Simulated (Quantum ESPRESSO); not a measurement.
# AlN (P6_3mc): modes at Γ and the response to a field

Which modes does AlN (P6_3mc) have at the zone centre?

Program: Quantum ESPRESSO 7.5. Level of theory: DFT LDA, scalar-relativistic, plane waves, PseudoDojo norm-conserving pseudopotentials. Results are calculated unless marked as measured.

Experimental background.

For AlN, wurtzite (literature value), “Electronic structure and chemical bonding anisotropy investigation of wurtzite AlN” (2011, arxiv:1112.6088) quotes earlier work: lattice constant a (a lattice parameter, reported experimental value) 3.111 Å [Literature experimental value cited in the paper's theory part].

“Structural, Surface and Optical Studies of m- and c-Face AlN Crystals Grown by Physical Vapor Transport Method” (2023, pmc:10004678) reports for AlN, wurtzite, by micro-Raman, 532 nm excitation (m-face PVT-grown bulk crystal, 300 K): Raman mode (E2(low)) about 247.6 cm⁻¹; Raman mode (A1(TO)) about 610.4 cm⁻¹ [m-face sample; 325 nm excitation gives 609.2 cm-1]; Raman mode (E2(high)) about 656.1 cm⁻¹ [stress-sensitive mode; residual stress in the crystal is evaluated from it]; Raman mode (E1(TO)) about 669.1 cm⁻¹.

Report form: the programs' logs are mostly left out.

The database entry behind the starting cell differs from later determinations by our own check (inner coordinate u about 0.002 short), so it need not match the best structure at ambient conditions.

### 1. Starting point

It takes space group P6_3mc (No. 186, hexagonal). Conventional cell: a = 3.113 Å, b = 3.113 Å, c = 4.981 Å, α = 90.00°, β = 90.00°, γ = 120.00°. Nearest to Al lie 4 N at 1.89 Å. Nearest to N lie 4 Al at 1.89 Å. Farther neighbours and most contacts between anions are not listed.

### 2. A first look

Before anything dear is run, a loose run with smearing shows whether this is a metal and how far the cell is from rest.

probe.in

```
 &control
    calculation='scf',
    prefix='x',
    outdir='./tmp',
    pseudo_dir='./pseudo',
    tprnfor=.true.,
    tstress=.true.,
    verbosity='high',
 /
 &system
    ibrav=4,
    celldm(1)=5.88271743,
    celldm(3)=1.60006425,
    nat=4,
    ntyp=2,
    ecutwfc=84.0,
    occupations='smearing',
    smearing='gaussian',
    degauss=0.01,
 /
 &electrons
    conv_thr=1.0d-07,
    mixing_beta=0.7,
    electron_maxstep=100,
 /
ATOMIC_SPECIES
 Al     26.9815  Al.upf
 N      14.0070  N.upf
ATOMIC_POSITIONS crystal
 Al     0.333333333   0.666666667   0.000000000
 Al     0.666666667   0.333333333   0.500000000
 N      0.333333333   0.666666667   0.380000000
 N      0.666666667   0.333333333   0.880000000
K_POINTS automatic
 6 6 4 0 0 0
```

Command:

```sh
OMP_NUM_THREADS=1 mpirun -n 4 pw.x -nk 4 -in probe.in > probe.out
```

It took 5.7 s on 4 MPI ranks of Arm Neoverse V1, shared host.

Numbers from this step:

| Quantity | Value |
| --- | --- |
| volume per atom | 10.45 Å³ |
| pressure | -5.900 GPa |
| gap on the k-mesh | 4.255 eV |

A gap of 4.3 eV opens on this mesh, so the crystal is taken as an insulator; the start stands at -5.9 GPa.

### 3. Relaxing the cell and atoms

The relaxation runs at a cutoff a fifth above that of the response, since stress converges more slowly with the basis than frequencies do. Forces and stress are brought to rest with tight thresholds.

relax.in

```
 &control
    calculation='vc-relax',
    prefix='x',
    outdir='./tmp',
    pseudo_dir='./pseudo',
    tprnfor=.true.,
    tstress=.true.,
    forc_conv_thr=2.0d-05,
    etot_conv_thr=1.0d-07,
    nstep=40,
 /
 &system
    ibrav=4,
    celldm(1)=5.88271743,
    celldm(3)=1.60006425,
    nat=4,
    ntyp=2,
    ecutwfc=101,
    occupations='fixed',
    nbnd=10,
 /
 &electrons
    conv_thr=1.0d-11,
    mixing_beta=0.7,
    electron_maxstep=100,
 /
 &ions
 /
 &cell
    press_conv_thr=0.2,
 /
ATOMIC_SPECIES
 Al     26.9815  Al.upf
 N      14.0070  N.upf
ATOMIC_POSITIONS crystal
 Al     0.333333333   0.666666667   0.000000000
 Al     0.666666667   0.333333333   0.500000000
 N      0.333333333   0.666666667   0.380000000
 N      0.666666667   0.333333333   0.880000000
K_POINTS automatic
 9 9 4 0 0 0
```

Command:

```sh
OMP_NUM_THREADS=1 mpirun -n 4 pw.x -nk 4 -in relax.in > relax.out
```

Run time: 57 s. Hardware: 4 MPI ranks; 3.8 min of CPU time.

Relaxation path:

```tsv
step	energy less that of the first step (eV)	largest force (eV/Å)	pressure (GPa)	volume (Å³)
1	0.0000	0.1141	-5.86	41.80
2	-0.0238	0.0332	0.13	40.57
3	-0.0239	0.0234	0.00	40.59
4	-0.0240	0.0118	-0.03	40.59
5	-0.0240	0.0000	-0.01	40.58
6	-0.0240	0.0001	0.00	40.58
7	-0.0239	0.0002	0.00	40.58
```

```tsv
conventional cell, symmetrised	before	after	change
a (Å)	3.113	3.082	-1.0 %
b (Å)	3.113	3.082	-1.0 %
c (Å)	4.981	4.933	-1.0 %
volume (Å³/atom)	10.45	10.15	-2.9 %
```

The relaxed structure:

```cif
data_structure
_symmetry_space_group_name_H-M 'P 1'
_symmetry_Int_Tables_number 1
_cell_length_a 3.0820
_cell_length_b 3.0820
_cell_length_c 4.9333
_cell_angle_alpha 90.000
_cell_angle_beta 90.000
_cell_angle_gamma 120.000
_cell_volume 40.58
loop_
_atom_site_label
_atom_site_type_symbol
_atom_site_fract_x
_atom_site_fract_y
_atom_site_fract_z
_atom_site_occupancy
Al1 Al 0.33333 0.66667 0.99902 1
Al2 Al 0.66667 0.33333 0.49902 1
N3 N 0.33333 0.66667 0.38098 1
N4 N 0.66667 0.33333 0.88098 1
```

The last row of the table of steps is pw.x's closing run on a basis chosen anew for the final cell, so its energy can jump.

Read from the output:

```
volume per atom   : 10.15 Å³
pressure          : 0.002333 GPa
gap on the k-mesh : 4.493 eV
```

The volume changes by -2.9 % from the cell with which this run began.

### 4. Ground state

The response is built on this ground state, so it is converged far tighter than an energy would need. With a gap, occupations are fixed, which also allows the response to an electric field.

scf.in

```
 &control
    calculation='scf',
    prefix='x',
    outdir='./tmp',
    pseudo_dir='./pseudo',
    tprnfor=.true.,
    tstress=.true.,
 /
 &system
    ibrav=4,
    celldm(1)=5.82420109,
    celldm(3)=1.60065706,
    nat=4,
    ntyp=2,
    ecutwfc=84.0,
    occupations='fixed',
    nbnd=10,
 /
 &electrons
    conv_thr=1.0d-12,
    mixing_beta=0.7,
    electron_maxstep=100,
 /
ATOMIC_SPECIES
 Al     26.9815  Al.upf
 N      14.0070  N.upf
ATOMIC_POSITIONS crystal
 Al     0.333333333   0.666666667  -0.000976072
 Al     0.666666667   0.333333333   0.499023928
 N      0.333333333   0.666666667   0.380976072
 N      0.666666667   0.333333333   0.880976072
K_POINTS automatic
 9 9 4 0 0 0
```

Command:

```sh
OMP_NUM_THREADS=1 mpirun -n 4 pw.x -nk 4 -in scf.in > scf.out
```

Elapsed: 12 s, on 4 MPI ranks.

This step gave:

| Property | Result |
| --- | --- |
| pressure | 0.01267 GPa |

The cell stands at 0.013 GPa, close enough for phonons.

### 5. Linear response at Γ

At q = 0 one unit cell holds all displacements; symmetry groups them into irreducible representations that are solved one by one. The response to a field gives ε∞ and the Born charges, which polar modes need.

ph.in

```
phonons
 &inputph
    prefix='x',
    outdir='./tmp',
    fildyn='g.dyn',
    tr2_ph=1.0d-18,
    epsil=.true.,
 /
0.000000000000 0.000000000000 0.000000000000
```

Command:

```sh
OMP_NUM_THREADS=1 mpirun -n 4 ph.x -nk 4 -in ph.in > ph.out
```

Elapsed: 3.3 min, on 4 MPI ranks.

Numbers from this step:

```yaml
miss_of_the_charge_sum_rule: 0.002640 e
largest_acoustic_frequency_at_the_zone_centre_before_the_sum_rule: 0.92 cm⁻¹
highest_optical_zone_centre_mode_no_lo_to_term: 735.9 cm⁻¹
lowest_optical_zone_centre_mode: 241.6 cm⁻¹
mean_high_frequency_dielectric_constant: 4.419
largest_born_charge_in_size_third_of_the_trace: 2.562 e
```

Born charge (rows field, columns displacement), before the sum rule (e), principal values of the symmetric part by kind of site:

```tsv
atom	atoms with these values	low	middle	high	mean
Al1	2	2.51	2.51	2.67	2.56
N3	2	-2.67	-2.51	-2.51	-2.56
```

In full for N3:

```
-2.51  0.00  0.00
 0.00 -2.51  0.00
 0.00  0.00 -2.67
```

High-frequency dielectric tensor:

```
4.35 0.00 0.00
0.00 4.35 0.00
0.00 0.00 4.56
```

The acoustic modes at Γ come out as far as 0.9 cm⁻¹ from zero, where they should vanish, a small numerical error; the Born charges miss their sum rule by 0.0026 e, which is good.

### 6. Zone-centre analysis

A rigid shift of the crystal must cost nothing, but grids and finite bases break this; the acoustic sum rule is imposed before the matrix is diagonalised again. With Born charges the intensities follow, and the static dielectric tensor.

dynmat.in

```
 &input
    fildyn='g.dyn',
    asr='crystal',
    fileig='dynmat.eig',
    lperm=.true.,
 /
```

Command:

```sh
dynmat.x -in dynmat.in > dynmat.out
```

It took 0.47 s on 1 thread.

Numbers from this step:

```yaml
mean_static_dielectric_constant: 8.377
```

Unit eigenvectors of the mass-weighted matrix after the sum rule; no LO-TO term. Modes at Γ, with each element's share of the kinetic energy:

```tsv
mode	frequency (cm⁻¹)	symmetry	Al %	N %
1	0.0	acoustic	66	34
2	0.0	acoustic	66	34
3	0.0	acoustic	66	34
4	241.6	E2	71	29
5	241.6	E2	71	29
6	554.9	B1	100	0
7	625.4	A1	34	66
8	672.9	E2	29	71
9	672.9	E2	29	71
10	683.5	E1	34	66
11	683.5	E1	34	66
12	735.9	B1	0	100
```

Displacements in mode 4 (241.6 cm⁻¹), the largest set to 1:
```
Al1  0.06  1.00  0.00
Al2 -0.06 -1.00  0.00
N3  -0.05 -0.89  0.00
N4   0.05  0.89  0.00
```

Displacements in mode 9 (672.9 cm⁻¹), the largest set to 1:
```
Al1 -0.27  0.46  0.00
Al2  0.27 -0.46  0.00
N3  -0.58  1.00  0.00
N4   0.58 -1.00  0.00
```

Degenerate modes summed, no LO-TO term. Lines of the infrared spectrum (strongest = 100):

```tsv
position (cm⁻¹)	lines merged	label	IR intensity, relative
242	2	E2	0.0
555	1	B1	0.0
625	1	A1	57
673	2	E2	0.0
684	2	E1	100
736	1	B1	0.0
```

Static dielectric tensor (ions relaxed, fixed cell):

```
7.89 0.00 0.00
0.00 7.89 0.00
0.00 0.00 9.35
```

The rule moves no optical mode by more than 0.1 cm⁻¹.

### 7. Modes along a direction of q (1 0 0)

A longitudinal polar mode sets up a macroscopic field that stiffens it; the term hangs on the direction from which q goes to zero.

dynmat.in

```
 &input
    fildyn='g.dyn',
    asr='crystal',
    fileig='dynmat.eig',
    q(1)=1.0,
    q(2)=0.0,
    q(3)=0.0,
 /
```

Command:

```sh
dynmat.x -in dynmat.in > dynmat.out
```

The job ended after 0.45 s (1 thread).

Numbers from this step:

* highest mode moved by the LO-TO term: 920.8 cm⁻¹

Zone-centre frequencies as printed; negative means imaginary. Modes:

```tsv
mode	frequency (cm⁻¹)
1	0
2	0
3	0
4	241.6
5	241.6
6	554.9
7	625.4
8	672.9
9	672.9
10	683.5
11	735.9
12	920.8
```

The field moves one mode, from 684 to 921 cm⁻¹; the others stay.

### 8. The LO-TO splitting (0 0 1)

dynmat.in

```
 &input
    fildyn='g.dyn',
    asr='crystal',
    fileig='dynmat.eig',
    q(1)=0.0,
    q(2)=0.0,
    q(3)=1.0,
 /
```

Command:

```sh
dynmat.x -in dynmat.in > dynmat.out
```

Run time: 0.45 s. Hardware: 1 thread.

This step gave:

```yaml
highest_mode_moved_by_the_lo_to_term: 895.5 cm⁻¹
```

Zone-centre frequencies as printed; negative means imaginary. Modes:

```tsv
mode	frequency (cm⁻¹)
1	0
2	0
3	0
4	241.6
5	241.6
6	554.9
7	672.9
8	672.9
9	683.5
10	683.5
11	735.9
12	895.5
```

The field moves one mode, from 625 to 896 cm⁻¹; the others stay.

### 9. The LO-TO splitting (1 1 1)

dynmat.in

```
 &input
    fildyn='g.dyn',
    asr='crystal',
    fileig='dynmat.eig',
    q(1)=1.0,
    q(2)=1.0,
    q(3)=1.0,
 /
```

Command:

```sh
dynmat.x -in dynmat.in > dynmat.out
```

Elapsed: 0.45 s, on 1 thread.

Numbers from this step:

```
highest mode moved by the LO-TO term : 913.2 cm⁻¹
```

Zone-centre frequencies as printed; negative means imaginary. Modes:

```tsv
mode	frequency (cm⁻¹)
1	0
2	0
3	0
4	241.6
5	241.6
6	554.9
7	644.5
8	672.9
9	672.9
10	683.5
11	735.9
12	913.2
```

The field moves 2 modes; the highest of them now lies at 913 cm⁻¹, where the highest that moved away lay at 684.

### 10. Outcome

| Item | Value |
| --- | --- |
| space group after relaxation | P6_3mc |
| volume per atom | 10.1 Å³ |
| gap on the k-mesh | 4.49 eV |
| highest optical zone-centre mode (no LO-TO term) | 735.9 cm⁻¹ |
| lowest optical zone-centre mode | 241.6 cm⁻¹ |
| highest mode moved by the LO-TO term | 920.8 cm⁻¹ |
| mean high-frequency dielectric constant | 4.42 |
| largest Born charge in size (third of the trace) | 2.56 e |
| mean static dielectric constant | 8.38 |
| imaginary optical modes at the zone centre (no q mesh in this session) | none |

**Reading.** At the LDA level the optical modes of AlN (P6_3mc) at the zone centre (no LO-TO term) run from 242 to 736 cm⁻¹. Along the directions run, the highest mode that the macroscopic field moves lies at 921 cm⁻¹. Lattice motion raises the mean dielectric constant from 4.419 to 8.377. The Born charge of N is -2.562 e against a formal charge of -3, somewhat under it. Of the 9 optical modes, 4 are Raman active alone, 2 are silent and 3 are both infrared and Raman active. Left out of this account: PBE with PseudoDojo NC, since it is gradient-corrected and no frozen-mode check or second program bears its response out. What is said of the levels holds for those shown. These are harmonic frequencies at zero temperature: anharmonic shifts and linewidths and thermal expansion are left out.

Comparison with the measured values:

| quantity | measured | LDA PseudoDojo norm-conserving, Quantum ESPRESSO |
| --- | --- | --- |
| lattice constant a (Å) | 3.111 | 3.082 (-0.9 %) |
| Raman mode, E2(low) (cm⁻¹) | 247.6 | 242 (-2.4 %) |
| Raman mode, A1(TO) (cm⁻¹) | 610.4 | 625 (+2.5 %) |
| Raman mode, E2(high) (cm⁻¹) | 656.1 | 673 (+2.6 %) |
| Raman mode, E1(TO) (cm⁻¹) | 669.1 | 684 (+2.2 %) |

Measured values from arxiv:1112.6088 (2011) and pmc:10004678 (2023).

**Verdict.** Measured modes were matched to the nearest mode of that symmetry; at LDA PseudoDojo norm-conserving, Quantum ESPRESSO, 4 of them have a partner, and the computed frequencies miss them by 2.4 % on average (mean signed +1.2 %), which is good agreement. The lattice constant a is off by -0.9 %: fair agreement. The grades are ours: good and fair within 0.7 and 1.5 % for the lattice constant a and 3 and 7 % for the Raman mode. Zero-point motion and thermal expansion (measured at up to 300 K) are not in the computed lattice constants and Raman mode.

[Host names and launcher messages were left out of these logs when they were recorded.]

[Logs are printed without paths, hosts, clocks, repeated set-up lines and the standing remarks that a program may print on its own settings, such as how far it seeks lower states.]

[Hosts, paths, dates, database ids (printed as entryN), source tags and the programs' standing remarks are cut or masked in the printed files.]
